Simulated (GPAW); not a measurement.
# How the form of the self-energy moves the gap of GaAs (P6_3mc)

Aim: compare treatments of exchange, screening and correlation for the gap of GaAs (P6_3mc).

Program: GPAW 26.7.0. Level of theory: LDA and many-body steps on it, plane waves. Results are calculated unless marked as measured.

Most raw output is cut from this account.

### 1. The starting structure

It takes space group P6_3mc (No. 186, hexagonal). Conventional cell: a = 3.994 Å, b = 3.994 Å, c = 6.586 Å, α = 90.00°, β = 90.00°, γ = 120.00°. Nearest to Ga lie 4 As at 2.45 to 2.46 Å. Nearest to As lie 4 Ga at 2.45 to 2.46 Å. Farther neighbours are not listed.

Structure file:

```xyz
4
Lattice="3.9936 0.0000 0.0000 -1.9968 3.4586 0.0000 0.0000 0.0000 6.5861" Properties=species:S:1:pos:R:3 pbc="T T T"
Ga    0.0000    2.3057    6.5861
Ga    1.9968    1.1529    3.2931
As    0.0000    2.3057    2.4633
As    1.9968    1.1529    5.7564
```

The cell and positions are those that the Materials Project relaxed with its own functionals (PBE, PBE+U or r2SCAN), kept fixed. This is not the form that GaAs usually takes at ambient conditions.

### 2. Empty states on the mesh, 3×3×2 mesh, 216 bands

This step: GPAW 26.7.0; DFT, LDA, plane waves, PAW.

The sums over transitions need many empty states on a uniform mesh; this step solves for them.

run.py

```python
import json
import numpy as np
from gpaw.mpi import world
from gpaw import GPAW

calc = GPAW('gs.gpw').fixed_density(kpts={'size': (3, 3, 2), 'gamma': True},
    parallel={'domain': 1, 'band': 1},
    txt='nscf.txt')
calc.diagonalize_full_hamiltonian(nbands=216)
calc.write('full.gpw', mode='all')
res = {}
kpts = calc.get_ibz_k_points()
res['kpts'] = kpts
res['eigenvalues'] = [calc.get_eigenvalues(kpt=k) for k in range(len(kpts))]
res['n_electrons'] = calc.get_number_of_electrons()

if world.rank == 0:
    with open('result.json', 'w') as f:
        json.dump(res, f, default=lambda x: x.tolist())
```

Started as:

```console
$ mpirun -n 4 gpaw python run.py
```

Wall time 31 s (4 MPI ranks of Arm Neoverse N1, shared host); peak memory 1.6 GiB.

This step gave:

```yaml
gap: 0.3115 eV
k_of_the_valence_top: 0, 0, 0
k_of_the_conduction_bottom: 0, 0, 0
least_direct_gap: 0.3115 eV
k_points_computed: 6
lowest_point_of_the_top_converged_band_above_the_valence_top: 90.4217 eV
```

On this mesh the gap is 0.312 eV.

### 3. G0W0, Godby-Needs plasmon pole

G0W0 replaces the xc potential by the self-energy, built once from these orbitals. Only a window of levels is corrected, while the sums run over the empty bands that the input names.

This step: G0W0 with a vertex from the rALDA kernel on LDA, plane waves, PAW.

run.py

```python
import json
import numpy as np
from gpaw.mpi import world
from gpaw.response.g0w0 import G0W0

gw = G0W0('full.gpw',
    filename='gw',
    kpts=[0],
    bands=(6, 10),
    ecut=100,
    nbands=206,
    integrate_gamma='WS',
    ppa=True,
    xc='rALDA',
    fxc_mode=None,
    fxc_modes=['GWP', 'GWS', 'GWG'],
    do_GW_too=True)
gw.calculate()
res = {mode: {k: v for k, v in r.items() if k != 'sigma_eskwn'}
       for mode, r in gw.all_results.items()}

if world.rank == 0:
    with open('result.json', 'w') as f:
        json.dump(res, f, default=lambda x: x.tolist())
```

Started as:

```console
$ mpirun -n 4 gpaw python run.py
```

It took 4.7 min on 4 MPI ranks; peak memory 4.7 GiB.

This step gave:

```yaml
gap_with_the_vertex_in_the_polarisability: 1.459 eV
gap_with_the_vertex_in_the_self_energy: 1.540 eV
gap_with_the_vertex_in_both: 1.495 eV
g0w0_gap_on_the_points_computed: 1.504 eV
least_direct_g0w0_gap_on_the_computed_points: 1.504 eV
z_at_the_valence_top: 0.7851
z_at_the_conduction_bottom: 0.7945
starting_gap_on_the_mesh: 0.3115 eV
k_of_the_valence_top: 0, 0, 0
k_of_the_conduction_bottom: 0, 0, 0
```

The gap on the mesh goes from 0.31 eV to 1.50 eV, a correction of +1.19 eV.

### 4. G0W0 with rALDA vertex

run.py: that of step 3 with these lines changed.

```diff
@@ -9,4 +9,4 @@
     bands=(6, 10),
-    ecut=100,
-    nbands=206,
+    ecut=60,
+    nbands=96,
     integrate_gamma='WS',
@@ -14,5 +14,3 @@
     xc='rALDA',
-    fxc_mode=None,
-    fxc_modes=['GWP', 'GWS', 'GWG'],
-    do_GW_too=True)
+    fxc_mode='GWG')
 gw.calculate()
```

Started as:

```console
$ mpirun -n 4 gpaw python run.py
```

It took 70 s on 4 MPI ranks; peak memory 3.1 GiB.

Numbers from this step:

- quasiparticle gap on the points computed: 1.457 eV
- least direct quasiparticle gap on the computed points: 1.457 eV
- Z at the valence top: 0.7944
- Z at the conduction bottom: 0.8034
- starting gap on the mesh: 0.3115 eV
- k of the valence top: 0, 0, 0
- k of the conduction bottom: 0, 0, 0

Against G0W0 in GPAW (3×3×2 mesh, 206 bands, screening to 100 eV, Godby-Needs plasmon pole), the gap moves by −0.047 eV.

### 5. Side by side

Times are wall times on 4 MPI ranks of Arm Neoverse N1, shared host, good to a factor of about two.

| run | mesh | bands | screening cutoff (eV) | DFT gap (eV) | gap on the mesh (eV) | direct (eV) | time |
| --- | --- | --- | --- | --- | --- | --- | --- |
| G0W0, Godby-Needs plasmon pole | 3×3×2 | 206 | 100 | 0.312 | 1.504 | 1.504 | 4.7 min |
| G0W0 with rALDA vertex | 3×3×2 | 96 | 60 | 0.312 | 1.457 | 1.457 | 70 s |

### 6. Outcome

```
G0W0, Godby-Needs plasmon pole : 1.504 eV
G0W0 with rALDA vertex         : 1.457 eV
known limits                   : not at the basis limit; no spin-orbit coupling; coarse k mesh
```

What this shows: G0W0 with rALDA vertex: −0.047 eV against G0W0, Godby-Needs plasmon pole, at other bands or cutoff, so not like for like. With the rALDA kernel as a vertex the gap is 1.46 eV (in the polarisability), 1.54 eV (in the self-energy) and 1.50 eV (in both), against 1.50 eV without. Bands and cutoff are finite, so the gap is not at the basis limit. The miss can reach some tenths of an eV and take either sign; the mesh is an error of its own. These stock PAW sets were not made for GW; the filled d or f shell of As and Ga lies in the frozen core, which bears on start and correction. In the G0W0 runs levels were corrected at 1 k point alone, so a gap called «on the mesh» is the least over those, and an edge elsewhere would be missed. The 3×3×2 mesh is coarse for this cell, which bears on the long-range parts of exchange and screening. The many-body steps are scalar-relativistic: spin-orbit coupling is not in them.

[Paths, hosts, dates, memory and timing lines, banners, echoed tables and standing remarks are left out of the program output.]

[Logs are printed without paths, hosts, clocks, repeated set-up lines and the standing remarks that a program may print on its own settings, such as how far it seeks lower states.]

[Runs of the session that timed out or met a known fault of the program may be left out.]

[Hosts, paths, dates, database ids (printed as entryN), source tags and the programs' standing remarks are cut or masked in the printed files.]
